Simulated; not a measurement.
### Quasi-harmonic thermodynamics of BP (F-43m)

Symmetry: F-43m, No. 216, cubic system. Conventional cell: a = 4.575 Å, b = 4.575 Å, c = 4.575 Å, α = 90.00°, β = 90.00°, γ = 90.00°. Nearest to B lie 4 P at 1.98 Å. P has 4 B at 1.98 Å nearest. Farther neighbours are not listed.

```xyz
2
Lattice="0.0000 2.2875 2.2875 2.2875 0.0000 2.2875 2.2875 2.2875 0.0000" Properties=species:S:1:pos:R:3 pbc="T T T"
B     0.0000    0.0000    0.0000
P     1.1437    1.1437    1.1437
```

```
method                                           : DFT RPBE, scalar-relativistic, plane waves, PAW
program                                          : unnamed code
settings of one run                              : cutoff 487.2 eV, 12×12×12 k-mesh, fixed occupations, highest temperature 800 K, 4×4×4 q-mesh
cost                                             : 4 runs, 5.8 min in all on 4 threads of Arm Neoverse V1, shared host (the runs of this entry)
notes                                            : The program’s warnings: phonon interpolation lacks quadrupole term and thermal expansion settings.
settings of these figures                        : RPBE, 487.2 eV, k 12×12×12, q 4×4×4
volume expansion coefficient at 298 K            : 10.15 1e-6/K
C_P at 298 K                                     : 15.05 J/mol-atom/K
entropy at 298 K                                 : 10.30 J/mol-atom/K
isothermal bulk modulus at 298 K                 : 150.9 GPa
Grüneisen parameter at 298 K                     : 0.7430
volume at 298 K                                  : 12.09 Å³/atom
principal linear expansion coefficients at 298 K : 3.385, 3.385, 3.385 1e-6/K
```

Near room temperature BP expands by 10.2 × 10⁻⁶/K in volume by RPBE, with C_P = 15.1 J/(mol K) per mole of atoms and B_T = 151 GPa. C_P at room temperature is 60 % of the classical 3R an atom, so the stiffest modes are still partly frozen out.

[Logs are printed without paths, hosts, clocks, repeated set-up lines and the standing remarks that a program may print on its own settings, such as how far it seeks lower states.]

[Hosts, paths, dates, database ids (printed as entryN), source tags and the programs' standing remarks are cut or masked in the printed files.]

[A step with changed settings may run another functional than the one named; its input shows which.]
